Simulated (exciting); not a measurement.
Two BSE runs for the O K edge of WOF4, space group I4. Run A: exciting, all-electron LAPW+lo, LDA, exchange and screened direct term (singlet BSE), 3×3×3 shifted k points, 35 conduction bands, |G+q| up to 3 bohr⁻¹, full RPA screening with nempty = 62, Lorentzian half width 0.45 eV. Run B differs in one setting: k mesh, kernel cutoff, basis, band set, screening or width.

Energy from the Kohn–Sham onset, core level to the lowest empty state found on the meshes used; one zero for both, scaled to A's maximum:

| E (eV) | A | B |
| --- | --- | --- |
| -8.5 | 0.01 | 0.00 |
| -8.0 | 0.01 | 0.00 |
| -7.5 | 0.02 | 0.00 |
| -7.0 | 0.02 | 0.01 |
| -6.5 | 0.03 | 0.01 |
| -6.0 | 0.04 | 0.01 |
| -5.5 | 0.07 | 0.02 |
| -5.0 | 0.12 | 0.03 |
| -4.5 | 0.26 | 0.08 |
| -4.0 | 0.75 | 0.60 |
| -3.5 | 0.80 | 0.74 |
| -3.0 | 0.29 | 0.09 |
| -2.5 | 0.14 | 0.04 |
| -2.0 | 0.10 | 0.03 |
| -1.5 | 0.12 | 0.11 |
| -1.0 | 0.14 | 0.07 |
| -0.5 | 0.21 | 0.15 |
| 0.0 | 0.30 | 0.92 |
| 0.5 | 0.17 | 0.07 |
| 1.0 | 0.14 | 0.04 |
| 1.5 | 0.24 | 0.34 |
| 2.0 | 0.18 | 0.09 |
| 2.5 | 0.12 | 0.06 |
| 3.0 | 0.12 | 0.08 |
| 3.5 | 0.14 | 0.18 |
| 4.0 | 0.14 | 0.12 |
| 4.5 | 0.16 | 0.14 |
| 5.0 | 0.18 | 0.18 |
| 5.5 | 0.26 | 0.23 |
| 6.0 | 0.35 | 0.65 |
| 6.5 | 0.29 | 0.42 |
| 7.0 | 0.23 | 0.20 |
| 7.5 | 0.21 | 0.28 |
| 8.0 | 0.19 | 0.16 |
| 8.5 | 0.19 | 0.21 |
| 9.0 | 0.18 | 0.18 |
| 9.5 | 0.17 | 0.17 |
| 10.0 | 0.16 | 0.20 |
| 10.5 | 0.14 | 0.14 |
| 11.0 | 0.13 | 0.12 |
| 11.5 | 0.13 | 0.14 |
| 12.0 | 0.13 | 0.12 |
| 12.5 | 0.12 | 0.16 |
| 13.0 | 0.10 | 0.08 |
| 13.5 | 0.08 | 0.07 |
| 14.0 | 0.07 | 0.06 |
| 14.5 | 0.07 | 0.05 |
| 15.0 | 0.07 | 0.06 |
| 15.5 | 0.07 | 0.07 |
| 16.0 | 0.08 | 0.07 |
| 16.5 | 0.07 | 0.07 |
| 17.0 | 0.08 | 0.05 |
| 17.5 | 0.10 | 0.10 |
| 18.0 | 0.13 | 0.18 |
| 18.5 | 0.11 | 0.12 |
| 19.0 | 0.10 | 0.11 |
| 19.5 | 0.08 | 0.07 |
| 20.0 | 0.08 | 0.09 |
| 20.5 | 0.08 | 0.09 |
| 21.0 | 0.07 | 0.07 |
| 21.5 | 0.06 | 0.05 |
| 22.0 | 0.05 | 0.04 |
| 22.5 | 0.04 | 0.03 |
| 23.0 | 0.04 | 0.03 |
| 23.5 | 0.04 | 0.03 |
| 24.0 | 0.04 | 0.05 |
| 24.5 | 0.04 | 0.03 |
| 25.0 | 0.04 | 0.04 |
| 25.5 | 0.04 | 0.05 |

Q: Which is the likeliest?

The half width (eV) from 0.45 to 0.11. The spectrum differs from run A by 106 % r.m.s. The highest maximum lies at -3.7 eV (4.01), against -3.7 eV (1.00). Only the width of each line changes; the area stays. A table step wider than the lines misses their tops. Other settings could leave a like mark; this is the change that was made.

Run times and hardware (exciting, LDA, LAPW, WOF4, 6 atoms), on shared hosts:

| run | k-mesh | empty bands | hardware | wall time |
| --- | --- | --- | --- | --- |
| SCF | 4×4×3 | – | 4 MPI ranks of Arm Neoverse V1 | 13 min |
| core-level BSE | 3×3×3 | 35 | 4 MPI ranks of Arm Neoverse V1 | 24 min |
| core-level BSE, from stored matrix elements | 3×3×3 | 35 | 4 threads of Arm Neoverse V1 | 7.5 s |

Each time is that of one step. Some steps read the files of earlier runs, which need not all be listed here.

[Hosts, paths, dates, database ids (printed as entryN), source tags and the programs' standing remarks are cut or masked in the printed files.]
